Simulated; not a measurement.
# SiC (Moissanite 3C, F-43m) under uniaxial strain along [001], part 2 of 3

Aim: how do the optical modes of SiC (Moissanite 3C, F-43m) shift and split under this strain?

DFT PBE, scalar-relativistic, plane waves, PAW; PAW set soft_1.

So far. Step 3 (Tight relaxation): The forces vanish by symmetry and the pressure is 0.000 GPa, within the tolerances set. The cell now holds 10.50 Å³/atom.

## 4. Modes at rest

The modes at rest are the reference of the series, and the response to a field gives the dielectric tensor and the Born charges.

input.yaml

```yaml
crystal:
  lattice:
    - [0.0, 2.1898563756, 2.1898563756]
    - [2.1898563756, 0.0, 2.1898563756]
    - [2.1898563756, 2.1898563756, 0.0]
  atoms:
    - { symbol: C, position: [0.75, 0.75, 0.75] }
    - { symbol: Si, position: [0.0, 0.0, 0.0] }
kpoints:
  mp_grid: { grid: [12, 12, 12] }
hamiltonian:
  xc: pbe
  pseudopotentials: { kind: paw, paw: { folder: soft_1 } }
scf:
  occupations: { method: fixed }
output:
  eigenvalues: true
phonons:
  method: dfpt
  dielectric: true
  rigid_motions: translations
```

The run is started by

```console
> dft run input.yaml --threads 4 --pin off --max-ram 10240MiB --backend cpu --events-out ev --progress --plain --runs-dir out
```

Numbers of over 12 decimals in the logs are rounded to 6 here.

What it wrote:

```text
[...]
Crystal: 2 atoms, lattice volume = 21.003 Å³
Basis set: ecut = 420 eV, 411 PW (Γ), exchange–correlation on 48×48×48 points (8 copies of the dense FFT grid, shifted against one another)
Bands: 8, of which v1, the nominal top of the filled ones, is band 4 counted from 1 (3 counted from 0)
Symmetry: 24 space group operations
k-points: 280 of 1728 (irreducible under 4 space group operations, time reversal used)
[...]
SCF iter   1: F=—  HF=-888.619143 eV  |F-HF|=—  |Δ(HF+E_count)|=         —  Δρ=1.35e-1  dr2=4.75e0  ethr=3.10e-3  ⟨swp⟩=4.5  Hψ=15544  notcnv=0  defer=259
[...]
SCF iter   8: F=-887.162946 eV  HF=-887.162946 eV  |F-HF|=1.02e-12  |Δ(HF+E_count)|=   1.02e-9  Δρ=5.39e-7  dr2=3.17e-11  ethr=1.25e-12  ⟨swp⟩=6.5  Hψ=16363  notcnv=0
SCF 1 converged in 8 iterations: F = -887.162946 eV  dr2 = 3.17e-11
[...]
NSCF: frozen V_eff on 1 k-points
DFPT response loops at Γ: preconditioner auto → none (the input reference at scf.mixing.eps_inf says where Resta's filter doesn't serve); β = 0.50; Broyden in place of MSR1
── the response to a field inside a basis, on 12×12×12 k-points: an SCF that follows is theirs, and a resumed run solves both again ──
Bands: 5, of which v1, the nominal top of the filled ones, is band 4 counted from 1 (3 counted from 0)
k-points: 182 of 1728 (irreducible under 6 space group operations, time reversal used)
[...]
Eigensolver: Dense (182 Hₖ)
SCF iter   1: F=—  HF=-887.163331 eV  |F-HF|=—  |Δ(HF+E_count)|=         —  Δρ=1.78e-4  dr2=8.97e-7  ethr=1.00e-1
[...]
SCF iter   3: F=-887.163334 eV  HF=-887.163334 eV  |F-HF|=3.71e-8  |Δ(HF+E_count)|=   7.86e-7  Δρ=1.91e-5  dr2=6.17e-8  ethr=3.00e-9
SCF 1 converged in 3 iterations: F = -887.163334 eV  dr2 = 6.17e-8
[...]
SCF converged after 8 iterations
Free energy (F): -887.162946 eV
[...]
Internal energy: -887.162946 eV  (E = F + TS)
E sigma→0 (E₀):  -887.162946 eV
Fermi energy:    9.294493 eV
[...]
--- Band table (eV; the first three rows and the last of 280) ---
[...]
--- Phonons (Γ-DFPT): 2 representative perturbations + reference, on 280 of 1728 k-points (Σ response iterations 6) ---
  k mesh reduced under 4 symmetry operations, with k and −k counted as one. Each operation leaves every solved perturbation unchanged. A smaller set is not considered because the run solves the response to a homogeneous field
  ASR residual: 2.588e-4 → 0.000e0 eV/Å²; symmetrization residual: 3.162e-7 eV/Å²
  ASR residual per site (eV/Å²): 2.59e-4 1.46e-4
  Γ frequencies (cm⁻¹): 0.00 0.00 0.00 774.91 774.91 774.91
  ε∞ (high-frequency dielectric tensor):
        7.001050    -0.000000     0.000000
       -0.000000     7.001050     0.000000
        0.000000     0.000000     7.001050
  ε⁰ (static dielectric tensor: ions relaxed, cell fixed):
       10.387850    -0.000000    -0.000000
       -0.000000    10.387850     0.000000
       -0.000000     0.000000    10.387850
  ε⁰ − ε∞ (ionic part):
        3.386800    -0.000000    -0.000000
       -0.000000     3.386800     0.000000
       -0.000000     0.000000     3.386800
  softest optical mode at Γ: 774.91 cm⁻¹; the repairs (sum rule, projections) moved no ω² at Γ by more than (2.43 cm⁻¹)²
  Born effective charges Z* (e; rows j = field, columns β = displacement):
    site 0:
        -2.70241    0.00000    0.00000
        -0.00000   -2.70241   -0.00000
         0.00000   -0.00000   -2.70241
    site 1:
         2.70241   -0.00000   -0.00000
         0.00000    2.70241    0.00000
        -0.00000    0.00000    2.70241
  Z* charge neutrality: 6.681e-4 e pre-enforcement
  solved inside a basis spanned on kpoints, on 12×12×12 k-points, its susceptibility summed on 16×16×16: ε∞ is read to err by 2.0e-2, Z* by 9.2e-3 e (field_mesh: kpoints solves on kpoints); Z* is corrected for what the basis lacks
  optical modes at Γ without the LO–TO term, one row a degenerate level:
      ω (cm⁻¹)  modes    IR ((D/Å)²/amu)
        774.91      3            60.0804
  optical modes at Γ + LO–TO along q̂ = [1.0000, 0.0000, 0.0000]:
      ω (cm⁻¹)  modes    IR ((D/Å)²/amu)
        774.91      2            40.0536
        943.92      1            20.0268
  optical modes at Γ + LO–TO along q̂ = [0.0000, 1.0000, 0.0000]:
      ω (cm⁻¹)  modes    IR ((D/Å)²/amu)
        774.91      2            40.0536
        943.92      1            20.0268
  optical modes at Γ + LO–TO along q̂ = [0.0000, 0.0000, 1.0000]:
      ω (cm⁻¹)  modes    IR ((D/Å)²/amu)
        774.91      2            40.0536
        943.92      1            20.0268
```

The job ended after 8.6 s (4 threads of Arm Neoverse V2, shared host; peak memory 0.51 GiB; 31 s of CPU time).

This step gave:

| Property | Result |
| --- | --- |
| sum-rule residual before enforcement | 2.59e-4 eV/Å² |
| miss of the charge sum rule | 6.68e-4 e |
| estimated error of the dielectric tensor | 0.01971 |
| estimated error of the Born charges | 0.009189 e |
| point group | -43m |
| highest optical mode at the zone centre (no LO-TO term) | 774.9 cm⁻¹ |
| lowest optical zone-centre mode | 774.9 cm⁻¹ |
| mean high-frequency dielectric constant | 7.001 |
| largest Born charge (third of the trace) | -2.702 e |
| mean static dielectric constant | 10.39 |
| top of the zone-centre spectrum with the field | 943.9 cm⁻¹ |

Without the LO-TO term. Patterns of degenerate modes are one choice out of their space. Modes at Γ, with each element's share of the kinetic energy:

```tsv
mode	frequency (cm⁻¹)	symmetry	C %	Si %
1	0.0	acoustic	30	70
2	0.0	acoustic	30	70
3	0.0	acoustic	30	70
4	774.9	T2	70	30
5	774.9	T2	70	30
6	774.9	T2	70	30
```

Displacements in mode 5 (774.9 cm⁻¹), the largest set to 1:
```
C1   0.00  1.00  0.29
Si2  0.00 -0.43 -0.12
```

Optical modes at the zone centre, without and with the macroscopic field of the longitudinal modes; each column is sorted by frequency, so a row need not hold one and the same mode. Modes with and without the field, by row:

```tsv
rank among optical modes	no field (cm⁻¹)	q along (1, 0, 0) (cm⁻¹)
1	774.9	774.9
2	774.9	774.9
3	774.9	943.9
```

Born charge (rows field, columns displacement) (e), principal values of the symmetric part by kind of site:

```tsv
atom	atoms with these values	low	middle	high	mean
C1	1	-2.70	-2.70	-2.70	-2.70
Si2	1	2.70	2.70	2.70	2.70
```

In full for C1:

```
-2.70  0.00  0.00
 0.00 -2.70  0.00
 0.00  0.00 -2.70
```

High-frequency dielectric tensor:

```
7.00 0.00 0.00
0.00 7.00 0.00
0.00 0.00 7.00
```

Static dielectric tensor (ions relaxed, fixed cell):

```
10.39  0.00  0.00
 0.00 10.39  0.00
 0.00  0.00 10.39
```

Transverse modes. Infrared lines, with heights relative to the strongest:

```tsv
position (cm⁻¹)	label	relative intensity
775	T2	100
```

Before it was imposed, the acoustic sum rule was missed by 2.6e-4 eV/Å² and the charge sum rule by 6.7e-4 e. Small misses are needed for a sound result but don't prove that mesh and cutoff are converged. The lowest optical mode is real, 775 cm⁻¹.

## 5. A member of the series: uniaxial strain of +4 % along [001]

The cell takes a uniaxial strain of +4 % along [001]. The strained length and the angles are held, while the rest of the cell and the atoms relax.

input.yaml

```yaml
crystal:
  lattice:
    - [0.0, 2.1748044602, 2.2774506308]
    - [2.1748044602, 0.0, 2.2774506308]
    - [2.1748044602, 2.1748044602, 0.0]
  atoms:
    - { symbol: C, position: [0.75, 0.75, 0.75] }
    - { symbol: Si, position: [0.0, 0.0, 0.0] }
  conventional_axes: [[-1, 1, 1], [1, -1, 1], [1, 1, -1]]
kpoints:
  mp_grid: { grid: [12, 12, 12] }
hamiltonian:
  xc: pbe
  pseudopotentials: { kind: paw, paw: { folder: soft_1 } }
scf:
  occupations: { method: gaussian, width: 0.02 }
output:
  forces: true
  stress: true
  eigenvalues: true
relax:
  adjacent_minimum: "off"
  f_tol: 0.001
  max_steps: 60
  cell: { stress_tol: 0.01, fix: [c, angles] }
```

What it wrote:

```text
[...]
Crystal: 2 atoms, lattice volume = 21.544 Å³
Basis set: ecut = 420 eV, 427 PW (Γ), exchange–correlation on 48×48×48 points (8 copies of the dense FFT grid, shifted against one another)
Bands: 8, of which v1, the nominal top of the filled ones, is band 4 counted from 1 (3 counted from 0)
Symmetry: 8 space group operations
[...]
k-points: 163 of 1728 (time reversal used)
[...]
P = ⅓ Tr σ = -4.4975 GPa (-44.975 kbar)
--- Band table (eV; the first three rows and the last of 163) ---
[...]
--- Relaxed structure (3 steps of the walk, 3 accepted, 1 SCFs on fresh bases) ---
[...]
cell:  # Å, volume = 21.4560 Å³
    - [0, 2.170377, 2.2774506308]
    - [2.170377, 0, 2.2774506308]
    - [2.170377, 2.170377, 0]
  atoms:
    - { symbol: C, position: [0.750000, 0.750000, 0.750000] }
    - { symbol: Si, position: [0, 0, 0] }
[key lines of the parts left out:]
SCF converged after 5 iterations
Free energy (F): -887.128577 eV
Fermi energy:    9.727259 eV
```

It took 3.3 s on 4 threads; peak memory 0.33 GiB; 12 s of CPU time.

Relaxation path:

```tsv
step	energy less that of the first step (eV)	largest force component (eV/Å)	pressure (GPa)	volume (Å³)
1	0.0000	0.0000	-5.27	21.54
2	-0.0003	0.0000	-4.79	21.49
3	-0.0003	0.0000	-4.49	21.46
4*	-0.0003	0.0000	-4.50	21.46
```

Relaxation steps marked * repeat the geometry before them on a plane-wave basis chosen anew for their cell, so energy and pressure can jump there.

Forces are held to the 8 operations that the run works with; a distortion that breaks them can't arise in this run.

```tsv
conventional cell, symmetrised	before	after	change
a (Å)	3.076	3.069	-0.2 %
b (Å)	3.076	3.069	-0.2 %
c (Å)	4.555	4.555	+0.0 %
volume (Å³/atom)	10.77	10.73	-0.4 %
```

The relaxed structure:

```xyz
2
Lattice="0.0000 2.1704 2.2775 2.1704 0.0000 2.2775 2.1704 2.1704 0.0000" Properties=species:S:1:pos:R:3 pbc="T T T"
C     3.2556    3.2556    3.4162
Si    0.0000    0.0000    0.0000
```

This step gave:

```yaml
pressure: -4.497 GPa
gap_on_the_k_mesh: 1.143 eV
volume_per_atom: 10.73 Å³
```

The forces vanish by symmetry.

## 6. Zone-centre modes of the member: uniaxial strain of +4 % along [001]

The zone-centre modes follow for uniaxial strain of +4 % along [001], with the response to a field.

input.yaml, the sections that differ from step 5:

```yaml
crystal:
  lattice:
    - [0.0, 2.17037677, 2.2774506308]
    - [2.17037677, 0.0, 2.2774506308]
    - [2.17037677, 2.17037677, 0.0]
  atoms:
    - { symbol: C, position: [0.75, 0.75, 0.75] }
    - { symbol: Si, position: [0.0, 0.0, 0.0] }
scf:
  occupations: { method: fixed }
output:
  eigenvalues: true
phonons:
  method: dfpt
  dielectric: true
  rigid_motions: translations
# kpoints, hamiltonian: as in step 5
# relax: removed
```

What it wrote:

```text
[...]
Crystal: 2 atoms, lattice volume = 21.456 Å³
Basis set: ecut = 420 eV, 411 PW (Γ), exchange–correlation on 48×48×48 points (8 copies of the dense FFT grid, shifted against one another)
Bands: 8, of which v1, the nominal top of the filled ones, is band 4 counted from 1 (3 counted from 0)
Symmetry: 8 space group operations
k-points: 868 of 1728 (irreducible under 1 space group operation, time reversal used)
[...]
SCF iter   1: F=—  HF=-888.526180 eV  |F-HF|=—  |Δ(HF+E_count)|=         —  Δρ=1.31e-1  dr2=4.62e0  ethr=3.10e-3  ⟨swp⟩=4.6  Hψ=48326  notcnv=0  defer=973
[...]
SCF iter   8: F=-887.128577 eV  HF=-887.128577 eV  |F-HF|=1.22e-11  |Δ(HF+E_count)|=   2.69e-9  Δρ=8.55e-7  dr2=8.14e-11  ethr=1.25e-12  ⟨swp⟩=6.5  Hψ=50704  notcnv=0
SCF 1 converged in 8 iterations: F = -887.128577 eV  dr2 = 8.14e-11
[...]
Bands: 5, of which v1, the nominal top of the filled ones, is band 4 counted from 1 (3 counted from 0)
k-points: 468 of 1728 (irreducible under 2 space group operations, time reversal used)
[...]
Eigensolver: Dense (468 Hₖ)
SCF iter   1: F=—  HF=-887.128989 eV  |F-HF|=—  |Δ(HF+E_count)|=         —  Δρ=1.79e-4  dr2=9.09e-7  ethr=1.00e-1
[...]
SCF iter   3: F=-887.128992 eV  HF=-887.128992 eV  |F-HF|=4.11e-8  |Δ(HF+E_count)|=   7.86e-7  Δρ=1.99e-5  dr2=6.83e-8  ethr=3.07e-9
SCF 1 converged in 3 iterations: F = -887.128992 eV  dr2 = 6.83e-8
[...]
SCF converged after 8 iterations
Free energy (F): -887.128577 eV
[...]
Internal energy: -887.128577 eV  (E = F + TS)
E sigma→0 (E₀):  -887.128577 eV
Fermi energy:    9.155998 eV
[...]
--- Band table (eV; the first three rows and the last of 868) ---
[...]
k mesh reduced under 1 symmetry operation, with k and −k counted as one. Each operation leaves every solved perturbation unchanged. A smaller set is not considered because the run solves the response to a homogeneous field
  ASR residual: 4.352e-4 → 0.000e0 eV/Å²; symmetrization residual: 5.903e-7 eV/Å²
  ASR residual per site (eV/Å²): 4.35e-4 2.43e-4
  Γ frequencies (cm⁻¹): 0.00 0.00 0.00 752.06 752.06 756.79
  ε∞ (high-frequency dielectric tensor):
        7.014371     0.000000    -0.000000
        0.000000     7.014371     0.000000
       -0.000000     0.000000     7.269580
  ε⁰ (static dielectric tensor: ions relaxed, cell fixed):
       10.417883     0.000000     0.000000
        0.000000    10.417883     0.000000
        0.000000     0.000000    10.916384
  ε⁰ − ε∞ (ionic part):
        3.403511     0.000000     0.000000
        0.000000     3.403511     0.000000
        0.000000     0.000000     3.646804
[...]
Born effective charges Z* (e; rows j = field, columns β = displacement):
    site 0:
        -2.65740   -0.00000    0.00000
         0.00000   -2.65740   -0.00000
        -0.00000   -0.00000   -2.76803
    site 1:
         2.65740    0.00000    0.00000
         0.00000    2.65740    0.00000
         0.00000    0.00000    2.76803
  Z* charge neutrality: 5.046e-4 e pre-enforcement
[...]
optical modes at Γ without the LO–TO term, one row a degenerate level:
      ω (cm⁻¹)  modes    IR ((D/Å)²/amu)
        752.06      2            38.7306
        756.79      1            21.0113
  optical modes at Γ + LO–TO along q̂ = [1.0000, 0.0000, 0.0000]:
      ω (cm⁻¹)  modes    IR ((D/Å)²/amu)
        752.06      1            19.3653
        756.79      1            21.0113
        916.53      1            19.3653
  optical modes at Γ + LO–TO along q̂ = [0.0000, 1.0000, 0.0000]:
      ω (cm⁻¹)  modes    IR ((D/Å)²/amu)
        752.06      1            19.3653
        756.79      1            21.0113
        916.53      1            19.3653
  optical modes at Γ + LO–TO along q̂ = [0.0000, 0.0000, 1.0000]:
      ω (cm⁻¹)  modes    IR ((D/Å)²/amu)
        752.06      2            38.7306
        927.38      1            21.0113
```

Wall time 27 s (4 threads); peak memory 0.94 GiB.

This step gave:

```yaml
sum_rule_residual_before_enforcement: 4.35e-4 eV/Å²
miss_of_the_charge_sum_rule: 5.05e-4 e
estimated_error_of_the_dielectric_tensor: 0.02073
estimated_error_of_the_born_charges: 0.009726 e
point_group: -42m
highest_optical_mode_at_the_zone_centre_no_lo_to_term: 756.8 cm⁻¹
lowest_optical_zone_centre_mode: 752.1 cm⁻¹
mean_high_frequency_dielectric_constant: 7.099
largest_born_charge_third_of_the_trace: -2.694 e
mean_static_dielectric_constant: 10.58
top_of_the_zone_centre_spectrum_with_the_field: 927.4 cm⁻¹
```

Without the LO-TO term. Patterns of degenerate modes are one choice out of their space. Modes at Γ, with each element's share of the kinetic energy:

```tsv
mode	frequency (cm⁻¹)	symmetry	C %	Si %
1	0.0	acoustic	30	70
2	0.0	acoustic	30	70
3	0.0	acoustic	30	70
4	752.1	E	70	30
5	752.1	E	70	30
6	756.8	B2	70	30
```

Transverse modes. Lines of the infrared spectrum (strongest = 100):

```tsv
position (cm⁻¹)	label	relative intensity
752	E	100
757	B2	54
```

Without the LO-TO term the lowest optical mode is real, 752 cm⁻¹, and the highest lies at 756.8 cm⁻¹.

## 7. A member of the series: uniaxial strain of -4 % along [001]

The cell takes a uniaxial strain of -4 % along [001]. The strained length and the angles are held, while the rest of the cell and the atoms relax.

input.yaml

```yaml
crystal:
  lattice:
    - [0.0, 2.2075504601, 2.1022621204]
    - [2.2075504601, 0.0, 2.1022621204]
    - [2.2075504601, 2.2075504601, 0.0]
  atoms:
    - { symbol: C, position: [0.75, 0.75, 0.75] }
    - { symbol: Si, position: [0.0, 0.0, 0.0] }
  conventional_axes: [[-1, 1, 1], [1, -1, 1], [1, 1, -1]]
kpoints:
  mp_grid: { grid: [12, 12, 12] }
hamiltonian:
  xc: pbe
  pseudopotentials: { kind: paw, paw: { folder: soft_1 } }
scf:
  occupations: { method: gaussian, width: 0.02 }
output:
  forces: true
  stress: true
  eigenvalues: true
relax:
  adjacent_minimum: "off"
  f_tol: 0.001
  max_steps: 60
  cell: { stress_tol: 0.01, fix: [c, angles] }
```

What it wrote:

```text
[...]
Crystal: 2 atoms, lattice volume = 20.490 Å³
Basis set: ecut = 420 eV, 395 PW (Γ), exchange–correlation on 48×48×48 points (8 copies of the dense FFT grid, shifted against one another)
Bands: 8, of which v1, the nominal top of the filled ones, is band 4 counted from 1 (3 counted from 0)
Symmetry: 8 space group operations
[...]
k-points: 163 of 1728 (time reversal used)
[...]
P = ⅓ Tr σ = 3.9613 GPa (39.613 kbar)
--- Band table (eV; the first three rows and the last of 163) ---
[...]
--- Relaxed structure (4 steps of the walk, 4 accepted, 2 SCFs on fresh bases) ---
[...]
cell:  # Å, volume = 20.6098 Å³
    - [0, 2.214003, 2.1022621204]
    - [2.214003, 0, 2.1022621204]
    - [2.214003, 2.214003, 0]
  atoms:
    - { symbol: C, position: [0.75, 0.75, 0.75] }
    - { symbol: Si, position: [0, 0, 0] }
[key lines of the parts left out:]
SCF converged after 5 iterations
Free energy (F): -887.130503 eV
Fermi energy:    10.178726 eV
```

The job ended after 4.7 s (4 threads; peak memory 0.33 GiB).

Step by step:

```tsv
step	energy less that of the first step (eV)	largest force component (eV/Å)	pressure (GPa)	volume (Å³)
1	0.0000	0.0000	5.33	20.49
2	-0.0004	0.0000	4.58	20.56
3	-0.0005	0.0000	3.97	20.61
4*	-0.0006	0.0000	3.98	20.61
5	-0.0006	0.0000	3.96	20.61
6*	-0.0006	0.0000	3.96	20.61
```

Relaxation steps marked * repeat the geometry before them on a plane-wave basis chosen anew for their cell, so energy and pressure can jump there.

Forces are held to the 8 operations that the run works with; a distortion that breaks them can't arise in this run.

```tsv
conventional cell, symmetrised	before	after	change
a (Å)	3.122	3.131	+0.3 %
b (Å)	3.122	3.131	+0.3 %
c (Å)	4.205	4.205	-0.0 %
volume (Å³/atom)	10.24	10.30	+0.6 %
```

Final coordinates:

```xyz
2
Lattice="0.0000 2.2140 2.1023 2.2140 0.0000 2.1023 2.2140 2.2140 0.0000" Properties=species:S:1:pos:R:3 pbc="T T T"
C     3.3210    3.3210    3.1534
Si    0.0000    0.0000    0.0000
```

This step gave:

* pressure: 3.961 GPa
* gap on the k-mesh: 0.8395 eV
* volume per atom: 10.30 Å³

The forces vanish by symmetry.

(Continued in part 3 of 3.)

[Logs are printed without paths, hosts, clocks, repeated set-up lines and the standing remarks that a program may print on its own settings, such as how far it seeks lower states.]

[Hosts, paths, dates, database ids (printed as entryN), source tags and the programs' standing remarks are cut or masked in the printed files.]
